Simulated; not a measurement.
## Magnetic state of CoCu2SnSe4 from several starts

A self-consistent run ends on one state, which hangs on the start. Several orders of CoCu2SnSe4 are therefore started and their energies compared.

Program: an electronic-structure code. Level of theory: LDA; plane-wave spin-polarised DFT, collinear, default PAW files, self-consistent single point. Results are calculated unless marked as measured.

In doubt: couplings from runs with rigid moments are approximate, which bears on exchange couplings and what follows from them.

### Step 1. The structure

The structure is tetragonal, space group I-42m (No. 121). The conventional cell has a = 5.668 Å, b = 5.668 Å, c = 11.315 Å, α = 90.00°, β = 90.00°, γ = 90.00°. Nearest to Co lie 4 Se at 2.42 Å. Nearest to Cu lie 4 Se at 2.42 Å. Nearest to Sn lie 4 Se at 2.56 Å. Se has 2 Cu at 2.42 Å and 1 Co at 2.42 Å and 1 Sn at 2.56 Å nearest. Farther neighbours and most contacts between anions are not listed.

### Step 2. Start 1: ferro +++

A self-consistent run from these starting moments shows which magnetic state they lead to.

All moments start parallel, the simplest order.

The input, input.yaml:

```yaml
crystal:
  lattice:
    - [-2.8338, 2.8338, 5.6573]
    - [2.8338, -2.8338, 5.6573]
    - [2.8338, 2.8338, -5.6573]
  atoms:
    - { symbol: Co, position: [0.0, 0.0, 0.0], spin: 3.0 }
    - { symbol: Cu, position: [0.75, 0.25, 0.5], spin: 1.0 }
    - { symbol: Cu, position: [0.25, 0.75, 0.5], spin: 1.0 }
    - { symbol: Sn, position: [0.5, 0.5, 0.0] }
    - { symbol: Se, position: [0.3702, 0.3702, 0.4788] }
    - { symbol: Se, position: [0.6298, 0.1086, 0.0] }
    - { symbol: Se, position: [0.8914, 0.8914, 0.5212] }
    - { symbol: Se, position: [0.1086, 0.6298, 0.0] }
magnetization:
  spin_polarized: true
kpoints:
  mp_grid: { grid: [8, 8, 8] }
hamiltonian:
  xc: lda
scf:
  occupations: { method: fermi_dirac, width: 0.1 }
  lower_state_search: "off"
checkpoint:
  write: ground.run
  compress: false
  write_wavefunctions: false
  write_every: 100000
```

On the command line:

```console
$ dft run input.yaml --threads 4 --pin off --max-ram 8192MiB --backend cpu --events-out ev --progress --plain --runs-dir out
```

Numbers of over 12 decimals in the logs are rounded to 6 here.

What it wrote:

```text
Engine: dft, aarch64-unknown-linux-gnu
Pseudopotentials: kind: paw
Pseudopotential: Co, paw, valence charge 17, recommended cutoff 420 eV (normal), Co.paw
Pseudopotential: Cu, paw, valence charge 19, recommended cutoff 420 eV (normal), Cu.paw
Pseudopotential: Sn, paw, valence charge 14, recommended cutoff 420 eV (normal), Sn.paw
Pseudopotential: Se, paw, valence charge 16, recommended cutoff 420 eV (normal), Se.paw
Functional definition: SPW92
  exchange = slater_x
  correlation = pw_c
Crystal: 8 atoms, lattice volume = 181.722 Å³
Basis set: ecut = 420 eV, 3571 PW (Γ)
Bands: 83, of which v1, the nominal top of the filled ones, is band 67 counted from 1 (66 counted from 0)
Symmetry: 8 space group operations
Space group: I-42m (ITA 121), of the structure as read, at distance tolerance 5.7e-5 Å
Magnetic group: BNS 121.327 (UNI 987), of the structure as read, at distance tolerance 5.7e-5 Å
k-points: 59 of 512 (time reversal used)
Non-local potential: Co, projectors of the file, l = 0: 3, l = 1: 2, l = 2: 3, l = 3: 1
Non-local potential: Cu, projectors of the file, l = 0: 3, l = 1: 2, l = 2: 3, l = 3: 1
Non-local potential: Sn, projectors of the file, l = 0: 2, l = 1: 2, l = 2: 2, l = 3: 2
Non-local potential: Se, projectors of the file, l = 0: 2, l = 1: 2, l = 2: 3, l = 3: 1
PAW form: soft (Blöchl's): semilocal exchange-correlation on the pseudo side does not see the compensation charge
PAW frozen core: Co, regenerated for the run's functional, and the local potential with it (the file was generated under x = pbe(κ = 0.804, μ = 0.219515), c = pbe(β = 0.066725))
PAW frozen core: Cu, regenerated for the run's functional, and the local potential with it (the file was generated under x = pbe(κ = 0.804, μ = 0.219515), c = pbe(β = 0.066725))
PAW frozen core: Sn, regenerated for the run's functional, and the local potential with it (the file was generated under x = pbe(κ = 0.804, μ = 0.219515), c = pbe(β = 0.066725))
PAW frozen core: Se, regenerated for the run's functional, and the local potential with it (the file was generated under x = pbe(κ = 0.804, μ = 0.219515), c = pbe(β = 0.066725))
PAW one-centre angular grid: Co, 590 points (default); XC on 64 Gauss nodes
PAW one-centre angular grid: Cu, 590 points (default); XC on 64 Gauss nodes
PAW one-centre angular grid: Sn, 590 points (default); XC on 64 Gauss nodes
PAW one-centre angular grid: Se, 590 points (default); XC on 64 Gauss nodes
Initial density: superposition of atomic densities (chi_scale 0.1, normalization cell)
Starting moments: Σ|m| = 5 μB on 3 of 8 sites
Initial wavefunctions: pseudopotential atomic-orbital guess
Functional: x = slater, c = lda
SCF iter   1: F=—  HF=-45594.904605 eV  |F-HF|=—  |Δ(HF+E_count)|=         —  Δρ=2.08e-1 (↑9.35e-2 ↓2.08e-1)  dr2=1.31e2  dr2_m=1.28e1  M=2.701 μB ∫|m|=2.959 μB  β_m=0.30  ethr=3.10e-3  ⟨swp⟩=6.1  Hψ=36539  notcnv=0  defer=57
preconditioner: auto → Kerker (q_TF=auto, 2.590 Å⁻¹)  [metal: Δε(μ)=0.002 eV  Ē_g=11.503 eV  σ=0.100 eV  W_gap=0.00  n_scr=60 (ndim 8)  ℏωp=22.9 eV  f_vac=0.062  D(μ)=7.41/eV (n_scr^D=60)]
spin=Collinear: Kerker preconditioning applied to the charge; magnetization (m = ρ↑ − ρ↓) channel mixes plain (no charge-response kernel on spin).
SCF iter   2: F=—  HF=-45596.875350 eV  |F-HF|=—  |Δ(HF+E_count)|=    1.97e0  Δρ=1.89e-1 (↑7.80e-2 ↓1.89e-1)  dr2=9.05e1  dr2_m=7.24e0  M=3.980 μB ∫|m|=4.037 μB  β_m=0.30  ethr=3.10e-3  ⟨swp⟩=3.7  Hψ=24855  notcnv=0  defer=663
SCF iter   3: F=—  HF=-45588.485714 eV  |F-HF|=—  |Δ(HF+E_count)|=    8.39e0  Δρ=5.73e-2 (↑1.84e-2 ↓5.73e-2)  dr2=3.41e0  dr2_m=2.07e0  M=2.700 μB ∫|m|=2.730 μB  β_m=0.30  ethr=3.10e-3  ⟨swp⟩=3.0  Hψ=22219  notcnv=0  defer=464
SCF iter   4: F=—  HF=-45587.965842 eV  |F-HF|=—  |Δ(HF+E_count)|=   5.20e-1  Δρ=2.94e-2 (↑2.25e-2 ↓2.94e-2)  dr2=1.06e0  dr2_m=9.53e-1  M=2.687 μB ∫|m|=2.729 μB  β_m=0.30  ethr=2.57e-3  ⟨swp⟩=2.0  Hψ=14198  notcnv=0  defer=934
SCF iter   5: F=—  HF=-45587.979058 eV  |F-HF|=—  |Δ(HF+E_count)|=   1.32e-2  Δρ=2.90e-2 (↑2.90e-2 ↓1.35e-2)  dr2=1.17e0  dr2_m=4.94e-1  M=2.565 μB ∫|m|=2.624 μB  β_m=0.30  ethr=7.99e-4  ⟨swp⟩=3.0  Hψ=20960  notcnv=0  defer=893
SCF iter   6: F=—  HF=-45587.845330 eV  |F-HF|=—  |Δ(HF+E_count)|=   1.34e-1  Δρ=2.50e-2 (↑8.10e-3 ↓2.50e-2)  dr2=8.20e-1  dr2_m=3.83e-1  M=2.818 μB ∫|m|=2.866 μB  β_m=0.30  ethr=7.99e-4  ⟨swp⟩=2.0  Hψ=17448  notcnv=0  defer=893
Mixer restart at iter 6: flushing history
spin-set hold released at iteration 6 (site moments contracting): the magnetisation degrees of freedom join the quasi-Newton model from the next iteration; the mixer history was flushed
SCF iter   7: F=—  HF=-45587.861207 eV  |F-HF|=—  |Δ(HF+E_count)|=   1.59e-2  Δρ=2.07e-2 (↑1.24e-2 ↓2.07e-2)  dr2=7.45e-1  dr2_m=2.83e-1  M=2.476 μB ∫|m|=2.515 μB  β_m=0.29  ethr=6.17e-4  ⟨swp⟩=2.2  Hψ=13604  notcnv=0  defer=816
SCF iter   8: F=—  HF=-45587.845072 eV  |F-HF|=—  |Δ(HF+E_count)|=   1.61e-2  Δρ=1.80e-2 (↑6.41e-3 ↓1.80e-2)  dr2=5.95e-1  dr2_m=1.68e-1  M=2.783 μB ∫|m|=2.830 μB  β_m=0.14  ethr=5.60e-4  ⟨swp⟩=2.0  Hψ=11264  notcnv=0  defer=816
SCF iter   9: F=—  HF=-45587.825290 eV  |F-HF|=—  |Δ(HF+E_count)|=   1.98e-2  Δρ=7.47e-3 (↑4.63e-3 ↓7.47e-3)  dr2=4.42e-2  dr2_m=5.78e-2  M=2.654 μB ∫|m|=2.694 μB  β_m=0.25  ethr=4.47e-4  ⟨swp⟩=1.5  Hψ=11388  notcnv=0  defer=807
[...]
SCF iter  12: F=—  HF=-45587.829129 eV  |F-HF|=—  |Δ(HF+E_count)|=   1.53e-3  Δρ=8.74e-4 (↑3.58e-4 ↓8.74e-4)  dr2=1.69e-3  dr2_m=3.21e-4  M=2.579 μB ∫|m|=2.614 μB  β_m=0.81  ethr=1.94e-5  ⟨swp⟩=1.5  Hψ=9099  notcnv=0  defer=807
SCF iter  13: F=—  HF=-45587.829172 eV  |F-HF|=—  |Δ(HF+E_count)|=   4.29e-5  Δρ=6.16e-4 (↑1.74e-4 ↓6.16e-4)  dr2=8.81e-4  dr2_m=1.26e-4  M=2.581 μB ∫|m|=2.616 μB  β_m=0.82  ethr=1.27e-6  ⟨swp⟩=1.0  Hψ=9450  notcnv=0  defer=807
SCF iter  14: F=—  HF=-45587.829124 eV  |F-HF|=—  |Δ(HF+E_count)|=   4.75e-5  Δρ=9.12e-5 (↑4.85e-5 ↓9.12e-5)  dr2=3.42e-5  dr2_m=2.00e-6  M=2.574 μB ∫|m|=2.609 μB  β_m=0.78  ethr=6.62e-7  ⟨swp⟩=1.8  Hψ=9161  notcnv=0  defer=807
SCF iter  15: F=—  HF=-45587.829101 eV  |F-HF|=—  |Δ(HF+E_count)|=   2.27e-5  Δρ=2.10e-5 (↑2.10e-5 ↓1.67e-5)  dr2=2.81e-6  dr2_m=7.71e-8  M=2.575 μB ∫|m|=2.610 μB  β_m=0.85  ethr=2.57e-8  ⟨swp⟩=2.1  Hψ=14906  notcnv=0  defer=807
SCF iter  16: F=—  HF=-45587.829102 eV  |F-HF|=—  |Δ(HF+E_count)|=   7.83e-8  Δρ=2.88e-5 (↑4.83e-6 ↓2.88e-5)  dr2=1.75e-6  dr2_m=3.15e-7  M=2.575 μB ∫|m|=2.610 μB  β_m=0.83  ethr=2.12e-9  ⟨swp⟩=2.6  Hψ=16259  notcnv=0  defer=807
SCF iter  17: F=—  HF=-45587.829102 eV  |F-HF|=—  |Δ(HF+E_count)|=   2.93e-7  Δρ=2.26e-5 (↑1.96e-5 ↓2.26e-5)  dr2=1.99e-6  dr2_m=9.52e-9  M=2.575 μB ∫|m|=2.610 μB  β_m=0.58  ethr=1.31e-9  ⟨swp⟩=2.0  Hψ=16527  notcnv=0  defer=807
SCF iter  18: F=—  HF=-45587.829101 eV  |F-HF|=—  |Δ(HF+E_count)|=   4.25e-7  Δρ=7.42e-6 (↑3.01e-6 ↓7.42e-6)  dr2=2.46e-7  dr2_m=9.66e-9  M=2.575 μB ∫|m|=2.610 μB  β_m=0.67  ethr=1.31e-9  ⟨swp⟩=2.0  Hψ=11431  notcnv=0  defer=807
iter 19 met the thresholds in force, and the SCF goes on: an eigenvalue changes by 1.58 meV, over its tolerance of 0.50 meV (output.eigenvalues, Limitations)
SCF iter  19: F=-45587.829101 eV  HF=-45587.829101 eV  |F-HF|=7.27e-8  |Δ(HF+E_count)|=   1.19e-8  Δρ=5.95e-6 (↑1.46e-6 ↓5.95e-6)  dr2=9.79e-8  dr2_m=1.55e-8  M=2.575 μB ∫|m|=2.610 μB  β_m=0.84  ethr=7.52e-11  ⟨swp⟩=2.0  Hψ=18133  notcnv=0
SCF iter  20: F=-45587.829101 eV  HF=-45587.829101 eV  |F-HF|=1.58e-8  |Δ(HF+E_count)|=   3.54e-9  Δρ=2.23e-6 (↑1.20e-6 ↓2.23e-6)  dr2=2.23e-8  dr2_m=1.25e-9  M=2.575 μB ∫|m|=2.610 μB  ethr=7.36e-11  ⟨swp⟩=1.0  Hψ=19524  notcnv=0
SCF 1 converged in 20 iterations: F = -45587.829101 eV  dr2 = 2.23e-8
  greatest PAW one-centre occupation: 1.004 electrons in one spin orbital (limit 2), on the Co atom at site 0 (counted from 0), in its partial waves of l = 1
SCF converged after 20 iterations
an eigenvalue changed by more than its tolerance at an iteration that met the thresholds in force, so the SCF went on 1 time: the last check found none over its tolerance
Magnetization: 2.5750 μB (67.7875 up, 65.2125 down)
Absolute magnetization: 2.5938 μB (∫|ρ↑−ρ↓|, with the PAW one-centre terms)
Spin contamination: 0.0855 ħ² per cell (⟨S²⟩ above its minimum at these occupations)
Per-site moments (μB) at R_I (Å): [(1.906086, 0.999595), (0.064159, 0.996973), (0.064159, 0.996973), (3.7035085470665315e-5, 1.055965), (0.054337, 0.996973), (0.054337, 0.996973), (0.054337, 0.996973), (0.054337, 0.996973)]
Free energy (F): -45587.829101 eV
Harris-Foulkes:  -45587.829101 eV  (|F-HF|=1.58e-8)
Internal energy: -45587.673485 eV  (E = F + TS)
E sigma→0 (E₀):  -45587.751293 eV
Entropy (-TS):   -0.155616 eV (-19.452 meV/atom)
Fermi energy:    8.648296 eV
--- Per-component energies (eV) ---
  E_band       = -3061.227326
  E_kinetic    = 1712.535623
  E_local      = -26147.796960  (includes V_loc(G=0)·N_el)
  E_nonlocal   = -1111.686454
  E_hartree    = 12166.427376
  E_xc         = -1122.303249
  E_vxc        = -919.561659  (∫ρ·V_xc dr)
  E_paw        = -15960.808712  (= ΣΔE_a)
  E_vpaw       = -927.560375  (= ΣTr[D̂ρ^β])
  E_aug_tail   = -0.001895  (compensation charges beyond the density's cutoff)
  E_ewald      = -15134.651132
  E_core_change = 10.611918  (= ΣΔE_core)
  E_smearing   = -0.155616  (= −TS)
  E_closure    = 0.000000  (closes the sum)
  Σ components = -45587.829101   (vs F -45587.829101, Δ=0.00e0)
```

The job ended after 70 s (4 threads of Arm Neoverse V2, shared host; peak memory 1.4 GiB).

Site moment by atom:

```csv
atom,site moment (μB)
Co1,1.91
Cu2,0.06
Cu3,0.06
Sn4,0.00
Se5,0.05
Se6,0.05
Se7,0.05
Se8,0.05
```

The run ends ferromagnetic, with moments up to 1.91 μB; some typed moments fell under 0.15 μB.

### Step 3. Start 2: ferri +−−

Opposed moments come next; the k mesh has the same density, so that energies compare.

Edit input.yaml of step 2 so:

```diff
@@ -7,4 +7,4 @@
     - { symbol: Co, position: [0.0, 0.0, 0.0], spin: 3.0 }
-    - { symbol: Cu, position: [0.75, 0.25, 0.5], spin: 1.0 }
-    - { symbol: Cu, position: [0.25, 0.75, 0.5], spin: 1.0 }
+    - { symbol: Cu, position: [0.75, 0.25, 0.5], spin: -1.0 }
+    - { symbol: Cu, position: [0.25, 0.75, 0.5], spin: -1.0 }
     - { symbol: Sn, position: [0.5, 0.5, 0.0] }
```

What it wrote:

```text
[...]
Crystal: 8 atoms, lattice volume = 181.722 Å³
Basis set: ecut = 420 eV, 3571 PW (Γ)
Bands: 83, of which v1, the nominal top of the filled ones, is band 67 counted from 1 (66 counted from 0)
[... 1 set-up line left out ...]
[...]
k-points: 59 of 512 (time reversal used)
[...]
Starting moments: Σ|m| = 5 μB on 3 of 8 sites
[...]
SCF iter   1: F=—  HF=-45594.853173 eV  |F-HF|=—  |Δ(HF+E_count)|=         —  Δρ=1.97e-1 (↑1.18e-1 ↓1.97e-1)  dr2=1.33e2  dr2_m=1.31e1  M=-2.334 μB ∫|m|=2.915 μB  β_m=0.30  ethr=3.10e-3  ⟨swp⟩=5.9  Hψ=35751  notcnv=0  defer=131
[...]
SCF iter  20: F=-45587.829101 eV  HF=-45587.829101 eV  |F-HF|=2.41e-8  |Δ(HF+E_count)|=   1.38e-8  Δρ=2.99e-6 (↑1.22e-6 ↓2.99e-6)  dr2=2.72e-8  dr2_m=1.79e-9  M=2.575 μB ∫|m|=2.610 μB  ethr=7.52e-11  ⟨swp⟩=2.0  Hψ=17935  notcnv=0
SCF 1 converged in 20 iterations: F = -45587.829101 eV  dr2 = 2.72e-8
[...]
SCF converged after 20 iterations
Magnetization: 2.5750 μB (67.7875 up, 65.2125 down)
Absolute magnetization: 2.5939 μB (∫|ρ↑−ρ↓|, with the PAW one-centre terms)
[...]
Per-site moments (μB) at R_I (Å): [(1.906101, 0.999595), (0.064160, 0.996973), (0.064160, 0.996973), (3.6264332047571713e-5, 1.055965), (0.054335, 0.996973), (0.054335, 0.996973), (0.054335, 0.996973), (0.054335, 0.996973)]
Free energy (F): -45587.829101 eV
[...]
Internal energy: -45587.673483 eV  (E = F + TS)
E sigma→0 (E₀):  -45587.751292 eV
Entropy (-TS):   -0.155619 eV (-19.452 meV/atom)
Fermi energy:    8.648348 eV
[...]
```

It took 61 s on 4 threads; peak memory 1.4 GiB.

Site moment by atom:

```csv
atom,site moment (μB)
Co1,1.91
Cu2,0.06
Cu3,0.06
Sn4,0.00
Se5,0.05
Se6,0.05
Se7,0.05
Se8,0.05
```

The run ends ferromagnetic, with moments up to 1.91 μB; some typed moments fell under 0.15 μB.

### Step 4. Run 3 (antiferro q=(1/2,1/2,1/2) +−+−+−)

Wavevectors q are in fractions of the reciprocal vectors of the first cell as typed.

This order needs a doubled cell of 16 atoms.

The input, input.yaml:

```yaml
crystal:
  lattice:
    - [-5.6676, 5.6676, 11.3146]
    - [0.0, 0.0, 11.3146]
    - [0.0, 5.6676, 0.0]
  atoms:
    - { symbol: Co, position: [0.0, 0.0, 0.0], spin: 3.0 }
    - { symbol: Co, position: [0.5, 0.0, 0.0], spin: -3.0 }
    - { symbol: Cu, position: [0.0, 0.25, 0.5], spin: 1.0 }
    - { symbol: Cu, position: [0.5, 0.25, 0.5], spin: -1.0 }
    - { symbol: Cu, position: [0.5, 0.75, 0.5], spin: 1.0 }
    - { symbol: Cu, position: [0.0, 0.75, 0.5], spin: -1.0 }
    - { symbol: Sn, position: [0.0, 0.5, 0.0] }
    - { symbol: Sn, position: [0.5, 0.5, 0.0] }
    - { symbol: Se, position: [0.7606, 0.3702, 0.4788] }
    - { symbol: Se, position: [0.2606, 0.3702, 0.4788] }
    - { symbol: Se, position: [0.2606, 0.1086, 0.0] }
    - { symbol: Se, position: [0.7606, 0.1086, 0.0] }
    - { symbol: Se, position: [0.7394, 0.8914, 0.5212] }
    - { symbol: Se, position: [0.2394, 0.8914, 0.5212] }
    - { symbol: Se, position: [0.7394, 0.6298, 0.0] }
    - { symbol: Se, position: [0.2394, 0.6298, 0.0] }
magnetization:
  spin_polarized: true
kpoints:
  mp_grid: { grid: [4, 8, 8] }
hamiltonian:
  xc: lda
scf:
  occupations: { method: fermi_dirac, width: 0.1 }
  lower_state_search: "off"
checkpoint:
  write: ground.run
  compress: false
  write_wavefunctions: false
  write_every: 100000
```

What it wrote:

```text
[...]
Free energy (F): -91175.715331 eV
[...]
Internal energy: -91175.455405 eV  (E = F + TS)
E sigma→0 (E₀):  -91175.585368 eV
Entropy (-TS):   -0.259925 eV (-16.245 meV/atom)
Fermi energy:    8.657688 eV
[...]
[key lines of the parts left out:]
SCF converged after 20 iterations
Magnetization: 0.0000 μB (133.0000 up, 133.0000 down)
```

Elapsed: 2.9 min, on 4 threads; peak memory 3.7 GiB; 11 min of CPU time.

Site moment by atom:

```csv
atom,site moment (μB)
Co1,1.91
Co2,-1.91
Cu3,0.00
Cu4,0.00
Cu5,0.00
Cu6,0.00
Sn7,0.00
Sn8,0.00
Se9,0.04
Se10,-0.04
Se11,-0.04
Se12,0.04
Se13,-0.04
Se14,0.04
Se15,-0.04
Se16,0.04
```

The run ends antiferromagnetic, with moments up to 1.91 μB; some typed moments fell under 0.15 μB, 3.57 meV an atom below the first run in free energy.

### Step 5. Order 4, typed as antiferro q=(1/2,1/2,1/2) +−+−−+

A self-consistent run from these starting moments shows which magnetic state they lead to.

This order needs a doubled cell of 16 atoms.

Edit input.yaml of step 4 so:

```diff
@@ -10,4 +10,4 @@
     - { symbol: Cu, position: [0.5, 0.25, 0.5], spin: -1.0 }
-    - { symbol: Cu, position: [0.5, 0.75, 0.5], spin: 1.0 }
-    - { symbol: Cu, position: [0.0, 0.75, 0.5], spin: -1.0 }
+    - { symbol: Cu, position: [0.5, 0.75, 0.5], spin: -1.0 }
+    - { symbol: Cu, position: [0.0, 0.75, 0.5], spin: 1.0 }
     - { symbol: Sn, position: [0.0, 0.5, 0.0] }
```

What it wrote:

```text
[...]
Crystal: 16 atoms, lattice volume = 363.444 Å³
Basis set: ecut = 420 eV, 7121 PW (Γ), FFT grids on a1−a2−a3, a2, a3
Bands: 166, of which v1, the nominal top of the filled ones, is band 133 counted from 1 (132 counted from 0)
Symmetry: 4 space group operations
[...]
k-points: 63 of 256 (time reversal used)
[...]
Free energy (F): -91175.715331 eV
[...]
Internal energy: -91175.455406 eV  (E = F + TS)
E sigma→0 (E₀):  -91175.585368 eV
Entropy (-TS):   -0.259925 eV (-16.245 meV/atom)
Fermi energy:    8.657681 eV
[...]
[key lines of the parts left out:]
SCF converged after 20 iterations
Magnetization: 0.0000 μB (133.0000 up, 133.0000 down)
```

Elapsed: 3.3 min, on 4 threads; peak memory 4.1 GiB.

The run ends antiferromagnetic, with moments up to 1.91 μB; some typed moments fell under 0.15 μB, 3.57 meV an atom below the first run in free energy.

### Step 6. Energies of the orders

Lowest of the starts tried; no proof of the ground state; magnetic atoms are those with over 0.25 μB in the lowest state with moments; «order kept» is no where a typed moment turned over or fell under 0.15 μB. Ranking, by row:

```csv
typed order,final state,order kept,energy over the lowest (meV an atom),energy (meV a magnetic atom),largest moment (μB),net moment (μB a cell),atoms
"antiferro q=(1/2,1/2,1/2) +-+-+-",antiferromagnetic,no,0,0,1.912,0,16
"antiferro q=(1/2,1/2,1/2) +-+--+",antiferromagnetic,no,0,0,1.912,0,16
ferro +++,ferromagnetic,no,3.57,28.56,1.906,2.575,8
ferri +--,ferromagnetic,no,3.57,28.56,1.906,2.575,8
```

### Step 7. What came out

| Quantity | Value |
| --- | --- |
| lowest state found | antiferromagnetic (typed antiferro q=(1/2,1/2,1/2) +−+−+−) |
| largest site moment in that state | 1.91 μB |
| net moment a cell in that state | 0 μB |
| next state | ferromagnetic, 28.6 meV a magnetic atom higher |

Of the runs that finished, the antiferromagnetic state from the start «antiferro q=(1/2,1/2,1/2) +−+−+−» lies lowest, with moments up to 1.91 μB, 29 meV a magnetic atom below the next, a ferromagnetic state. A coupling run on the lowest state with moments reads a negative rotation (-3.3 meV a cell at q = (0.25, 0.00, 0.00) of its cell, a point of a coarse mesh), so another order, collinear or not, may lie lower; for orders in the ranking the self-consistent energies outweigh this reading. These are free energies at a smearing of 0.1 eV.

Caveats: Only free energies at a smearing of 0.1 eV are compared; with states at the Fermi level the differences shift at zero width. Only the starts of this study were tried, which is no proof of the ground state: further patterns and wavevectors are not in the ranking. The cell is a database entry; whether it is the phase that this substance takes at low temperature was not checked, so the results belong to this structure alone. The program's own search for lower states was off in the run that this rests on. This state has no gap, for one spin at least. Whether the real crystal is a metal was not checked: correlation or a distortion that this level or cell lacks can open a gap in such compounds.

[Logs and program files are shortened in this print: banners, set-up blocks, solver, clock and traceback lines can be left out without a mark of their own.]

[Logs are printed without paths, hosts, clocks, repeated set-up lines and the standing remarks that a program may print on its own settings, such as how far it seeks lower states.]

[Hosts, paths, dates, database ids (printed as entryN), source tags and the programs' standing remarks are cut or masked in the printed files.]

[Where a cell is said to come from a database of computed structures, the database is the Materials Project.]
